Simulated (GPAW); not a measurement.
**Energy-loss spectra of AlN at finite momentum**

Wanted: the plasmon energy of AlN and how it moves with q.

Calculated with GPAW 26.7.0; DFT, PBE, plane-wave PAW (GPAW data sets), scalar-relativistic, RPA, finite momentum transfer.

Most raw output is cut from this account.

### Step 1. Set-up

Symmetry: F-43m, No. 216, cubic system. Conventional cell: a = 4.368 Å, b = 4.368 Å, c = 4.368 Å, α = 90.00°, β = 90.00°, γ = 90.00°. Nearest to Al lie 4 N at 1.89 Å. N has 4 Al at 1.89 Å nearest. Farther neighbours and most contacts between anions are not listed.

### Step 2. Ground state

The self-consistent density comes first; it also tells whether there is a gap, which decides the occupations and the need for a Drude term.

This step: DFT, PBE, plane-wave PAW (GPAW data sets), scalar-relativistic, ground state (GPAW 26.7.0).

Contents of gs.py:

```python
from ase import Atoms
from ase.dft.bandgap import bandgap
from gpaw import GPAW, PW, FermiDirac

atoms = Atoms(['Al', 'N'],
              cell=[[0.000000000000, 2.183993559600, 2.183993559600],
                    [2.183993559600, 0.000000000000, 2.183993559600],
                    [2.183993559600, 2.183993559600, 0.000000000000]],
              scaled_positions=[[0.000000000000, 0.000000000000, 0.000000000000],
                                [0.250000000000, 0.250000000000, 0.250000000000]],
              pbc=[True, True, True])
atoms.calc = GPAW(mode=PW(500), xc='PBE', kpts={'size': (10, 10, 10), 'gamma': True},
                  occupations=FermiDirac(0.05), maxiter=150, txt='gs.txt')
print('energy (eV)', atoms.get_potential_energy())
print('Fermi level (eV)', atoms.calc.get_fermi_level())
print('valence electrons', atoms.calc.get_number_of_electrons())
print('gap (eV)', bandgap(atoms.calc, output=None)[0])
print('direct gap (eV)', bandgap(atoms.calc, direct=True, output=None)[0])
atoms.calc.write('gs.gpw')
```

Started as:

```console
> OMP_NUM_THREADS=1 python gs.py
```

It took 4.7 s on 1 thread of Arm Neoverse V1, shared host; peak memory 0.12 GiB.

This step gave:

| Quantity | Value |
| --- | --- |
| energy | -14.21 eV |
| Fermi energy | 6.986 eV |
| gap on the k-mesh | 3.278 eV |
| direct gap on the mesh | 4.111 eV |
| electrons | 8 |

There is a gap, 3.28 eV on this mesh (points off the mesh can give less).

### Step 3. Bands for the response

The response needs many more empty bands than the density does.

This step: DFT, PBE, plane-wave PAW (GPAW data sets), scalar-relativistic, bands at fixed density (GPAW 26.7.0).

Contents of nscf.py:

```python
from ase.dft.bandgap import bandgap
from gpaw import GPAW, FermiDirac

calc = GPAW('gs.gpw').fixed_density(kpts={'size': (18, 18, 18), 'gamma': True}, nbands=30, convergence={'bands': 24},
                                    occupations=FermiDirac(0.001), txt='nscf.txt')
print('gap (eV)', bandgap(calc, output=None)[0])
print('direct gap (eV)', bandgap(calc, direct=True, output=None)[0])
print('top band over the Fermi level (eV)', min(calc.get_eigenvalues(kpt=k)[23] for k in range(len(calc.get_ibz_k_points()))) - calc.get_fermi_level())
calc.write('full.gpw', mode='all')
```

Started as:

```console
> OMP_NUM_THREADS=1 python nscf.py
```

Wall time 44 s (1 thread); peak memory 0.2 GiB.

### Step 4. Loss at finite momentum

At finite momentum transfer the loss function −Im 1/ε shows plasmons and single-particle transitions.

This step: DFT, PBE, plane-wave PAW (GPAW data sets), scalar-relativistic, RPA, finite momentum transfer (GPAW 26.7.0).

Contents of eels.py:

```python
import numpy as np
from gpaw.response.df import DielectricFunction

df = DielectricFunction('full.gpw', frequencies={'type': 'nonlinear', 'domega0': 0.03, 'omega2': 8},
                        ecut=60,
                        eta=0.2,
                        nbands=24,
                        txt='df.txt')
for i, q_c in enumerate([[0.0555555556, 0.0000000000, 0.0000000000], [0.1111111111, 0.0000000000, 0.0000000000], [0.1666666667, 0.0000000000, 0.0000000000], [0.2222222222, 0.0000000000, 0.0000000000], [0.3333333333, 0.0000000000, 0.0000000000], [0.3888888889, 0.0000000000, 0.0000000000]]):
    df.get_eels_spectrum(xc='RPA', q_c=np.array(q_c), filename=f'eels_{i}.csv')
```

Started as:

```console
> OMP_NUM_THREADS=1 python eels.py
```

The job ended after 63 s (1 thread; peak memory 0.21 GiB).

Read-outs, printed or worked out from the files:

```
centre of weight of the strongest loss peak in the window : 21.51 eV
```

The loss function −Im 1/ε(q,E) has structure finer than the step of the table below, so its rows give means over 2.5 eV, whole bins alone (the curve runs from 0 to 36 eV). Peaks (eV: height): q = 0.14 Å⁻¹ 21.62: 2.86; q = 0.28 Å⁻¹ 21.75: 2.69; q = 0.42 Å⁻¹ 21.75: 2.42; q = 0.55 Å⁻¹ 21.89: 2.13; q = 0.83 Å⁻¹ 22.30: 1.61.

The momentum lies along (-0.58, 0.58, 0.58). Table of loss function −Im 1/ε(q,E) by energy loss; means over each step:

| energy loss (eV) | q = 0.14 Å⁻¹ | q = 0.28 Å⁻¹ | q = 0.42 Å⁻¹ | q = 0.55 Å⁻¹ | q = 0.83 Å⁻¹ | q = 0.97 Å⁻¹ |
| --- | --- | --- | --- | --- | --- | --- |
| 2.5 | 0.00324 | 0.00298 | 0.00270 | 0.00242 | 0.00195 | 0.00174 |
| 5.0 | 0.0325 | 0.0277 | 0.0212 | 0.0150 | 0.00920 | 0.00800 |
| 7.5 | 0.129 | 0.121 | 0.109 | 0.0938 | 0.0555 | 0.0407 |
| 10.0 | 0.215 | 0.208 | 0.199 | 0.186 | 0.158 | 0.140 |
| 12.5 | 0.234 | 0.231 | 0.226 | 0.220 | 0.207 | 0.198 |
| 15.0 | 0.330 | 0.336 | 0.343 | 0.346 | 0.331 | 0.315 |
| 17.5 | 0.686 | 0.687 | 0.681 | 0.674 | 0.649 | 0.634 |
| 20.0 | 2.01 | 1.90 | 1.75 | 1.57 | 1.21 | 1.01 |
| 22.5 | 2.35 | 2.27 | 2.14 | 1.96 | 1.50 | 1.28 |
| 25.0 | 1.12 | 1.14 | 1.18 | 1.18 | 1.08 | 0.973 |
| 27.5 | 0.730 | 0.746 | 0.777 | 0.826 | 0.911 | 0.897 |
| 30.0 | 0.483 | 0.510 | 0.550 | 0.601 | 0.731 | 0.811 |
| 32.5 | 0.437 | 0.455 | 0.486 | 0.532 | 0.651 | 0.717 |

### Step 5. Loss with ALDA

ALDA on top of RPA lets exchange and correlation respond too.

This step: DFT, PBE, plane-wave PAW (GPAW data sets), scalar-relativistic, linear-response TDDFT with the ALDA kernel, finite momentum transfer (GPAW 26.7.0).

eels.py: that of step 4 with these lines changed.

```diff
@@ -9,2 +9,2 @@
 for i, q_c in enumerate([[0.0555555556, 0.0000000000, 0.0000000000], [0.1111111111, 0.0000000000, 0.0000000000], [0.1666666667, 0.0000000000, 0.0000000000], [0.2222222222, 0.0000000000, 0.0000000000], [0.3333333333, 0.0000000000, 0.0000000000], [0.3888888889, 0.0000000000, 0.0000000000]]):
-    df.get_eels_spectrum(xc='RPA', q_c=np.array(q_c), filename=f'eels_{i}.csv')
+    df.get_eels_spectrum(xc='ALDA', q_c=np.array(q_c), filename=f'eels_{i}.csv')
```

Started as:

```console
> OMP_NUM_THREADS=1 python eels.py
```

It took 66 s on 1 thread; peak memory 0.3 GiB.

This step gave:

| Property | Result |
| --- | --- |
| centre of weight of the strongest loss peak in the window | 21.53 eV |

The loss function −Im 1/ε(q,E) has structure finer than the step of the table below, so its rows give means over 2 eV, whole bins alone (the curve runs from 0 to 36 eV). Peaks (eV: height): q = 0.14 Å⁻¹ 21.6: 2.96; q = 0.28 Å⁻¹ 21.8: 2.76; q = 0.42 Å⁻¹ 21.8: 2.47; q = 0.55 Å⁻¹ 21.9: 2.16; q = 0.83 Å⁻¹ 21.1: 1.61.

The momentum lies along (-0.58, 0.58, 0.58). Table of loss function −Im 1/ε(q,E) by energy loss; means over each step:

| energy loss (eV) | q = 0.14 Å⁻¹ | q = 0.28 Å⁻¹ | q = 0.42 Å⁻¹ | q = 0.55 Å⁻¹ | q = 0.83 Å⁻¹ | q = 0.97 Å⁻¹ |
| --- | --- | --- | --- | --- | --- | --- |
| 2 | 0.00235 | 0.00223 | 0.00207 | 0.00191 | 0.00161 | 0.00146 |
| 4 | 0.0117 | 0.00888 | 0.00645 | 0.00539 | 0.00453 | 0.00420 |
| 6 | 0.0608 | 0.0574 | 0.0498 | 0.0388 | 0.0206 | 0.0163 |
| 8 | 0.168 | 0.156 | 0.141 | 0.124 | 0.0816 | 0.0605 |
| 10 | 0.205 | 0.206 | 0.204 | 0.199 | 0.188 | 0.172 |
| 12 | 0.214 | 0.214 | 0.216 | 0.220 | 0.230 | 0.232 |
| 14 | 0.268 | 0.274 | 0.275 | 0.267 | 0.235 | 0.224 |
| 16 | 0.403 | 0.409 | 0.425 | 0.454 | 0.515 | 0.520 |
| 18 | 0.800 | 0.815 | 0.829 | 0.826 | 0.790 | 0.770 |
| 20 | 2.06 | 1.96 | 1.81 | 1.64 | 1.29 | 1.10 |
| 22 | 2.71 | 2.57 | 2.35 | 2.09 | 1.56 | 1.36 |
| 24 | 1.34 | 1.37 | 1.39 | 1.37 | 1.21 | 1.06 |
| 26 | 1.08 | 1.09 | 1.12 | 1.15 | 1.07 | 0.990 |
| 28 | 0.692 | 0.707 | 0.737 | 0.784 | 0.915 | 0.932 |
| 30 | 0.544 | 0.576 | 0.619 | 0.670 | 0.794 | 0.871 |
| 32 | 0.495 | 0.506 | 0.534 | 0.581 | 0.705 | 0.765 |
| 34 | 0.493 | 0.512 | 0.535 | 0.563 | 0.634 | 0.679 |

The centre of weight of the strongest loss peak stays at 21.5 eV, at about the same cost with the bands' step included (this step alone took 66 s, against 63 s).

### Step 6. Results

- centre of weight of the strongest loss peak in the window (loss at finite momentum, q = 0.14 per Å): 21.5 eV
- centre of weight of the strongest loss peak in the window (loss with ALDA, q = 0.14 per Å): 21.5 eV

**Reading.** The centre of weight of the loss peak changes by under 1 % in “loss with ALDA”. At q = 0.14 Å⁻¹ the loss function has distinct maxima near 21.6 eV and 25.4 eV. Loss at finite momentum: the centre of weight of the main loss peak, taken over the points above half height, moves from 21.5 eV at q = 0.14 Å⁻¹ to 22.7 eV at 0.83 Å⁻¹. Loss with ALDA: the centre of weight of the main loss peak, taken over the points above half height, moves from 21.5 eV at q = 0.14 Å⁻¹ to 21.9 eV at 0.55 Å⁻¹. Heights and fine structure depend on the k-mesh and the broadening typed. The window ends at 36 eV, and stronger loss can lie above it. Excitons are missing, and the PBE gap shifts the onset of loss.

[Machine, clock and banner lines and Python warnings are left out of the logs.]

[Logs are printed without paths, hosts, clocks, repeated set-up lines and the standing remarks that a program may print on its own settings, such as how far it seeks lower states.]

[Hosts, paths, dates, database ids (printed as entryN), source tags and the programs' standing remarks are cut or masked in the printed files.]
